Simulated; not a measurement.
# Magnetic state of VBr3 from several starts, part 2 of 2

Aim: find out whether VBr3 carries moments, and which collinear order costs least.

Plane-wave spin-polarised DFT; first run at r²SCAN with U = 1.6 eV on V d; each input names its own settings.

So far, largest site moment (μB): step 3 (run 2 (antiferro q=(0,0,1/2) +−+−)) 2.01; step 5 (start 4: antiferro +−) 1.89; step 6 (start 5: antiferro q=(0,1/2,0) +−+−) 1.89; step 7 (order 6, typed as antiferro +−) 1.89; step 8 (run 7 (antiferro q=(0,1/2,0) +−−+)) 1.89.

In doubt: couplings from runs with rigid moments are approximate, which bears on exchange couplings and what follows from them.

## (9) Run 8 (antiferro q=(0,0,1/2) +−+−)

An open shell under U can end in several orbital states, so this order is run again from the occupation matrices of the lowest run so far.

The input, input.yaml:

```yaml
crystal:
  lattice:
    - [9.9426835991, 0.0, 0.0]
    - [-4.9713417996, 8.6106165786, 0.0]
    - [0.0, 0.0, 6.72699]
  atoms:
    - { symbol: V, position: [0.66666667, 0.33333333, 0.125], spin: 2.0 }
    - { symbol: V, position: [0.66666667, 0.33333333, 0.625], spin: -2.0 }
    - { symbol: V, position: [0.33333333, 0.66666667, 0.375], spin: 2.0 }
    - { symbol: V, position: [0.33333333, 0.66666667, 0.875], spin: -2.0 }
    - { symbol: Br, position: [0.44195, 0.220975, 0.375] }
    - { symbol: Br, position: [0.44195, 0.220975, 0.875] }
    - { symbol: Br, position: [0.779025, 0.220975, 0.375] }
    - { symbol: Br, position: [0.779025, 0.220975, 0.875] }
    - { symbol: Br, position: [0.779025, 0.55805, 0.375] }
    - { symbol: Br, position: [0.779025, 0.55805, 0.875] }
    - { symbol: Br, position: [0.55805, 0.779025, 0.125] }
    - { symbol: Br, position: [0.55805, 0.779025, 0.625] }
    - { symbol: Br, position: [0.220975, 0.779025, 0.125] }
    - { symbol: Br, position: [0.220975, 0.779025, 0.625] }
    - { symbol: Br, position: [0.220975, 0.44195, 0.125] }
    - { symbol: Br, position: [0.220975, 0.44195, 0.625] }
magnetization:
  spin_polarized: true
kpoints:
  mp_grid: { grid: [4, 4, 4] }
hamiltonian:
  xc: r2scan
  hubbard:
    occupation_matrices:
      a0_more:
        matrix:
          - [0.9956, 0.0, 0.0, 0.0, 0.0]
          - [0.0, 0.3159, 0.0, 0.0, 0.0]
          - [0.0, 0.0, 0.3134, 0.0, 0.0]
          - [0.0, 0.0, 0.0, 0.9942, 0.0]
          - [0.0, 0.0, 0.0, 0.0, 0.1622]
      a0_less:
        matrix:
          - [0.051, 0.0, 0.0, 0.0003, 0.0]
          - [0.0, 0.2187, 0.0, 0.0, 0.0]
          - [0.0, 0.0, 0.2164, 0.0, 0.0]
          - [0.0003, 0.0, 0.0, 0.0844, 0.0]
          - [0.0, 0.0, 0.0, 0.0, 0.1065]
      a1_more:
        matrix:
          - [0.9956, 0.0, 0.0, 0.0, 0.0]
          - [0.0, 0.3159, 0.0, 0.0, 0.0]
          - [0.0, 0.0, 0.3134, 0.0, 0.0]
          - [0.0, 0.0, 0.0, 0.9942, 0.0]
          - [0.0, 0.0, 0.0, 0.0, 0.1622]
      a1_less:
        matrix:
          - [0.051, 0.0, 0.0, 0.0003, 0.0]
          - [0.0, 0.2187, 0.0, 0.0, 0.0]
          - [0.0, 0.0, 0.2164, 0.0, 0.0]
          - [0.0003, 0.0, 0.0, 0.0844, 0.0]
          - [0.0, 0.0, 0.0, 0.0, 0.1065]
    sites:
      - { site: 0, l: d, u_eff: 1.6, starting_ns: [{ spin: up, occupation_matrix: a0_more }, { spin: down, occupation_matrix: a0_less }] }
      - { site: 1, l: d, u_eff: 1.6, starting_ns: [{ spin: up, occupation_matrix: a0_less }, { spin: down, occupation_matrix: a0_more }] }
      - { site: 2, l: d, u_eff: 1.6, starting_ns: [{ spin: up, occupation_matrix: a1_more }, { spin: down, occupation_matrix: a1_less }] }
      - { site: 3, l: d, u_eff: 1.6, starting_ns: [{ spin: up, occupation_matrix: a1_less }, { spin: down, occupation_matrix: a1_more }] }
    projectors: ortho-atomic
scf:
  occupations: { method: fermi_dirac, width: 0.02 }
  lower_state_search: "off"
checkpoint:
  write: ground.run
  compress: false
  write_wavefunctions: false
  write_every: 100000
```

Command:

```bash
$ dft run input.yaml --threads 4 --pin off --max-ram 8192MiB --backend cpu --events-out ev --progress --plain --runs-dir out
```

It took 1.7 min on 4 threads of Arm Neoverse V1, shared host; peak memory 4.5 GiB.

The run ends antiferromagnetic, with moments up to 1.87 μB.

It lies 110 meV an atom below the earlier run of this order.

Between step 3 and this run (lower state search off and start orbitals matrices of the lowest run) the value for the largest site moment moves from 2.01 μB to 1.87 μB (-7 %).

## (10) Order 9, typed as antiferro q=(0,1/2,0) +−+−

An open shell under U can end in several orbital states, so this order is run again from the occupation matrices of the lowest run so far.

The input, input.yaml:

```yaml
crystal:
  lattice:
    - [9.9426835991, 0.0, 0.0]
    - [-9.9426835992, 17.2212331572, 0.0]
    - [0.0, 0.0, 3.363495]
  atoms:
    - { symbol: V, position: [0.66666667, 0.166666665, 0.25], spin: 2.0 }
    - { symbol: V, position: [0.66666667, 0.666666665, 0.25], spin: -2.0 }
    - { symbol: V, position: [0.33333333, 0.333333335, 0.75], spin: 2.0 }
    - { symbol: V, position: [0.33333333, 0.833333335, 0.75], spin: -2.0 }
    - { symbol: Br, position: [0.44195, 0.1104875, 0.75] }
    - { symbol: Br, position: [0.44195, 0.6104875, 0.75] }
    - { symbol: Br, position: [0.779025, 0.1104875, 0.75] }
    - { symbol: Br, position: [0.779025, 0.6104875, 0.75] }
    - { symbol: Br, position: [0.779025, 0.279025, 0.75] }
    - { symbol: Br, position: [0.779025, 0.779025, 0.75] }
    - { symbol: Br, position: [0.55805, 0.3895125, 0.25] }
    - { symbol: Br, position: [0.55805, 0.8895125, 0.25] }
    - { symbol: Br, position: [0.220975, 0.3895125, 0.25] }
    - { symbol: Br, position: [0.220975, 0.8895125, 0.25] }
    - { symbol: Br, position: [0.220975, 0.220975, 0.25] }
    - { symbol: Br, position: [0.220975, 0.720975, 0.25] }
magnetization:
  spin_polarized: true
kpoints:
  mp_grid: { grid: [4, 2, 8] }
hamiltonian:
  xc: r2scan
  hubbard:
    occupation_matrices:
      a0_more:
        matrix:
          - [0.9891, 0.0, 0.0, 0.0, 0.0]
          - [0.0, 0.3169, 0.0, 0.0, 0.0]
          - [0.0, 0.0, 0.3125, 0.0, 0.0]
          - [0.0, 0.0, 0.0, 0.9942, 0.0]
          - [0.0, 0.0, 0.0, 0.0, 0.1631]
      a0_less:
        matrix:
          - [0.0528, 0.0, 0.0, 0.0001, 0.0]
          - [0.0, 0.2208, 0.0, 0.0, 0.0]
          - [0.0, 0.0, 0.2193, 0.0, 0.0]
          - [0.0001, 0.0, 0.0, 0.0873, 0.0]
          - [0.0, 0.0, 0.0, 0.0, 0.1068]
      a1_more:
        matrix:
          - [0.9891, 0.0, 0.0, 0.0, 0.0]
          - [0.0, 0.3169, 0.0, 0.0, 0.0]
          - [0.0, 0.0, 0.3125, 0.0, 0.0]
          - [0.0, 0.0, 0.0, 0.9942, 0.0]
          - [0.0, 0.0, 0.0, 0.0, 0.1631]
      a1_less:
        matrix:
          - [0.0528, 0.0, 0.0, 0.0001, 0.0]
          - [0.0, 0.2208, 0.0, 0.0, 0.0]
          - [0.0, 0.0, 0.2193, 0.0, 0.0]
          - [0.0001, 0.0, 0.0, 0.0873, 0.0]
          - [0.0, 0.0, 0.0, 0.0, 0.1068]
    sites:
      - { site: 0, l: d, u_eff: 1.6, starting_ns: [{ spin: up, occupation_matrix: a0_more }, { spin: down, occupation_matrix: a0_less }] }
      - { site: 1, l: d, u_eff: 1.6, starting_ns: [{ spin: up, occupation_matrix: a0_less }, { spin: down, occupation_matrix: a0_more }] }
      - { site: 2, l: d, u_eff: 1.6, starting_ns: [{ spin: up, occupation_matrix: a1_more }, { spin: down, occupation_matrix: a1_less }] }
      - { site: 3, l: d, u_eff: 1.6, starting_ns: [{ spin: up, occupation_matrix: a1_less }, { spin: down, occupation_matrix: a1_more }] }
    projectors: ortho-atomic
scf:
  occupations: { method: fermi_dirac, width: 0.02 }
  lower_state_search: "off"
checkpoint:
  write: ground.run
  compress: false
  write_wavefunctions: false
  write_every: 100000
```

Run time: 1.8 min. Hardware: 4 threads; peak memory 4.6 GiB.

The run ends antiferromagnetic, with moments up to 1.89 μB.

It ends on the same state as the earlier run of this order.

## (11) Run 10 (antiferro +−)

The same order again, its shells started from the orbital state of the lowest run.

The input, input.yaml:

```yaml
crystal:
  lattice:
    - [9.9426835991, 0.0, 0.0]
    - [-4.9713417996, 8.6106165786, 0.0]
    - [0.0, 0.0, 3.363495]
  atoms:
    - { symbol: V, position: [0.66666667, 0.33333333, 0.25], spin: 2.0 }
    - { symbol: V, position: [0.33333333, 0.66666667, 0.75], spin: -2.0 }
    - { symbol: Br, position: [0.44195, 0.220975, 0.75] }
    - { symbol: Br, position: [0.779025, 0.220975, 0.75] }
    - { symbol: Br, position: [0.779025, 0.55805, 0.75] }
    - { symbol: Br, position: [0.55805, 0.779025, 0.25] }
    - { symbol: Br, position: [0.220975, 0.779025, 0.25] }
    - { symbol: Br, position: [0.220975, 0.44195, 0.25] }
magnetization:
  spin_polarized: true
kpoints:
  mp_grid: { grid: [4, 4, 8] }
hamiltonian:
  xc: r2scan
  hubbard:
    occupation_matrices:
      a0_more:
        matrix:
          - [0.9891, 0.0, 0.0, 0.0, 0.0]
          - [0.0, 0.3169, 0.0, 0.0, 0.0]
          - [0.0, 0.0, 0.3125, 0.0, 0.0]
          - [0.0, 0.0, 0.0, 0.9942, 0.0]
          - [0.0, 0.0, 0.0, 0.0, 0.1631]
      a0_less:
        matrix:
          - [0.0528, 0.0, 0.0, 0.0001, 0.0]
          - [0.0, 0.2208, 0.0, 0.0, 0.0]
          - [0.0, 0.0, 0.2193, 0.0, 0.0]
          - [0.0001, 0.0, 0.0, 0.0873, 0.0]
          - [0.0, 0.0, 0.0, 0.0, 0.1068]
      a1_more:
        matrix:
          - [0.9891, 0.0, 0.0, 0.0, 0.0]
          - [0.0, 0.3169, 0.0, 0.0, 0.0]
          - [0.0, 0.0, 0.3125, 0.0, 0.0]
          - [0.0, 0.0, 0.0, 0.9942, 0.0]
          - [0.0, 0.0, 0.0, 0.0, 0.1631]
      a1_less:
        matrix:
          - [0.0528, 0.0, 0.0, 0.0001, 0.0]
          - [0.0, 0.2208, 0.0, 0.0, 0.0]
          - [0.0, 0.0, 0.2193, 0.0, 0.0]
          - [0.0001, 0.0, 0.0, 0.0873, 0.0]
          - [0.0, 0.0, 0.0, 0.0, 0.1068]
    sites:
      - { site: 0, l: d, u_eff: 1.6, starting_ns: [{ spin: up, occupation_matrix: a0_more }, { spin: down, occupation_matrix: a0_less }] }
      - { site: 1, l: d, u_eff: 1.6, starting_ns: [{ spin: up, occupation_matrix: a1_less }, { spin: down, occupation_matrix: a1_more }] }
    projectors: ortho-atomic
scf:
  occupations: { method: fermi_dirac, width: 0.02 }
  lower_state_search: "off"
checkpoint:
  write: ground.run
  compress: false
  write_wavefunctions: false
  write_every: 100000
```

It took 89 s on 4 threads; peak memory 1.8 GiB.

The run ends antiferromagnetic, with moments up to 1.89 μB.

It ends on the same state as the earlier run of this order.

## (12) Start 11: antiferro q=(0,1/2,0) +−−+

The same order again, its shells started from the orbital state of the lowest run.

The input, input.yaml:

```yaml
crystal:
  lattice:
    - [9.9426835991, 0.0, 0.0]
    - [-9.9426835992, 17.2212331572, 0.0]
    - [0.0, 0.0, 3.363495]
  atoms:
    - { symbol: V, position: [0.66666667, 0.166666665, 0.25], spin: 2.0 }
    - { symbol: V, position: [0.66666667, 0.666666665, 0.25], spin: -2.0 }
    - { symbol: V, position: [0.33333333, 0.333333335, 0.75], spin: -2.0 }
    - { symbol: V, position: [0.33333333, 0.833333335, 0.75], spin: 2.0 }
    - { symbol: Br, position: [0.44195, 0.1104875, 0.75] }
    - { symbol: Br, position: [0.44195, 0.6104875, 0.75] }
    - { symbol: Br, position: [0.779025, 0.1104875, 0.75] }
    - { symbol: Br, position: [0.779025, 0.6104875, 0.75] }
    - { symbol: Br, position: [0.779025, 0.279025, 0.75] }
    - { symbol: Br, position: [0.779025, 0.779025, 0.75] }
    - { symbol: Br, position: [0.55805, 0.3895125, 0.25] }
    - { symbol: Br, position: [0.55805, 0.8895125, 0.25] }
    - { symbol: Br, position: [0.220975, 0.3895125, 0.25] }
    - { symbol: Br, position: [0.220975, 0.8895125, 0.25] }
    - { symbol: Br, position: [0.220975, 0.220975, 0.25] }
    - { symbol: Br, position: [0.220975, 0.720975, 0.25] }
magnetization:
  spin_polarized: true
kpoints:
  mp_grid: { grid: [4, 2, 8] }
hamiltonian:
  xc: r2scan
  hubbard:
    occupation_matrices:
      a0_more:
        matrix:
          - [0.9891, 0.0, 0.0, 0.0, 0.0]
          - [0.0, 0.3169, 0.0, 0.0, 0.0]
          - [0.0, 0.0, 0.3125, 0.0, 0.0]
          - [0.0, 0.0, 0.0, 0.9942, 0.0]
          - [0.0, 0.0, 0.0, 0.0, 0.1631]
      a0_less:
        matrix:
          - [0.0528, 0.0, 0.0, 0.0001, 0.0]
          - [0.0, 0.2208, 0.0, 0.0, 0.0]
          - [0.0, 0.0, 0.2193, 0.0, 0.0]
          - [0.0001, 0.0, 0.0, 0.0873, 0.0]
          - [0.0, 0.0, 0.0, 0.0, 0.1068]
      a1_more:
        matrix:
          - [0.9891, 0.0, 0.0, 0.0, 0.0]
          - [0.0, 0.3169, 0.0, 0.0, 0.0]
          - [0.0, 0.0, 0.3125, 0.0, 0.0]
          - [0.0, 0.0, 0.0, 0.9942, 0.0]
          - [0.0, 0.0, 0.0, 0.0, 0.1631]
      a1_less:
        matrix:
          - [0.0528, 0.0, 0.0, 0.0001, 0.0]
          - [0.0, 0.2208, 0.0, 0.0, 0.0]
          - [0.0, 0.0, 0.2193, 0.0, 0.0]
          - [0.0001, 0.0, 0.0, 0.0873, 0.0]
          - [0.0, 0.0, 0.0, 0.0, 0.1068]
    sites:
      - { site: 0, l: d, u_eff: 1.6, starting_ns: [{ spin: up, occupation_matrix: a0_more }, { spin: down, occupation_matrix: a0_less }] }
      - { site: 1, l: d, u_eff: 1.6, starting_ns: [{ spin: up, occupation_matrix: a0_less }, { spin: down, occupation_matrix: a0_more }] }
      - { site: 2, l: d, u_eff: 1.6, starting_ns: [{ spin: up, occupation_matrix: a1_less }, { spin: down, occupation_matrix: a1_more }] }
      - { site: 3, l: d, u_eff: 1.6, starting_ns: [{ spin: up, occupation_matrix: a1_more }, { spin: down, occupation_matrix: a1_less }] }
    projectors: ortho-atomic
scf:
  occupations: { method: fermi_dirac, width: 0.02 }
  lower_state_search: "off"
checkpoint:
  write: ground.run
  compress: false
  write_wavefunctions: false
  write_every: 100000
```

Wall time 1.9 min (4 threads); peak memory 4.6 GiB.

The run ends antiferromagnetic, with moments up to 1.89 μB.

It ends on the same state as the earlier run of this order.

## (13) Ranking

Lowest of the starts tried; no proof of the ground state. Ranking, by row:

```
               typed order        final state  order kept  energy over the lowest (meV an atom)  energy (meV a magnetic atom)  largest moment (μB)  net moment (μB a cell)  atoms
antiferro q=(0,0,1/2) +-+-  antiferromagnetic         yes                                     0                             0                1.874                       0     16
antiferro q=(0,1/2,0) +-+-  antiferromagnetic         yes                                 5.985                         23.94                1.893                       0     16
              antiferro +-  antiferromagnetic         yes                                 6.021                         24.08                1.892                       0      8
antiferro q=(0,1/2,0) +--+  antiferromagnetic         yes                                 6.085                         24.34                1.893                       0     16
```

## (14) Check by the couplings

Couplings from a run on the lowest state (rigid moments), the nearest shells, then any above a tenth of the largest J:

```
pair  distance (Å)  mean J (meV)  range within the shell (meV)
 V–V          3.36         -5.90                             0
 V–V          5.98        2.5e-5                         0.029
 V–V          6.73        -0.474                             0
 V–V          7.64       -0.0120                         0.047
 V–V          9.94        7.3e-5                             0
 V–V         10.09       -0.0225                             0
 V–V         10.18       -3.6e-4                             0
```

With E = −Σ J e·e over ordered pairs, summed pair by pair out to 10.50 Å, the orders cost (meV a magnetic atom):

```
               typed order  self-consistent  from the couplings
antiferro q=(0,0,1/2) +-+-              0.0                 0.0
antiferro q=(0,1/2,0) +-+-             23.9                23.5
              antiferro +-             24.1                23.6
antiferro q=(0,1/2,0) +--+             24.3                23.9
```

## (15) Outcome

```yaml
lowest_state_found: antiferromagnetic (typed antiferro q=(0,0,1/2) +−+−)
largest_site_moment_in_that_state: 1.87 μB
net_moment_a_cell_in_that_state: 0 μB
next_state: antiferromagnetic, 23.9 meV a magnetic atom higher
```

**Reading.** Of the runs that finished, the antiferromagnetic state from the start «antiferro q=(0,0,1/2) +−+−» lies lowest, with moments up to 1.87 μB, 24 meV a magnetic atom below the next, another antiferromagnetic state. The moments on V change by no more than 1 % between the orders, so they keep their size. The couplings rank the orders as the self-consistent runs do; the largest miss is 0.472 meV, on an order at 24.1 meV. Not in the ranking, since the run did not finish: «ferro ++».

What this leaves open: Only 4 distinct collinear end states were compared; further patterns, canted and longer-period orders are not in the ranking. The cell is a computed entry of a database, at its computed volume; whether it is the phase that this substance takes at low temperature was not checked, so the results belong to this structure alone. The program's own search for lower states was off in the run that this rests on.

[Logs and program files are shortened in this print: banners, set-up blocks, solver, clock and traceback lines can be left out without a mark of their own.]

[Logs are printed without paths, hosts, clocks, repeated set-up lines and the standing remarks that a program may print on its own settings, such as how far it seeks lower states.]

[Hosts, paths, dates, database ids (printed as entryN), source tags and the programs' standing remarks are cut or masked in the printed files.]

[Where a cell is said to come from a database of computed structures, the database is the Materials Project.]
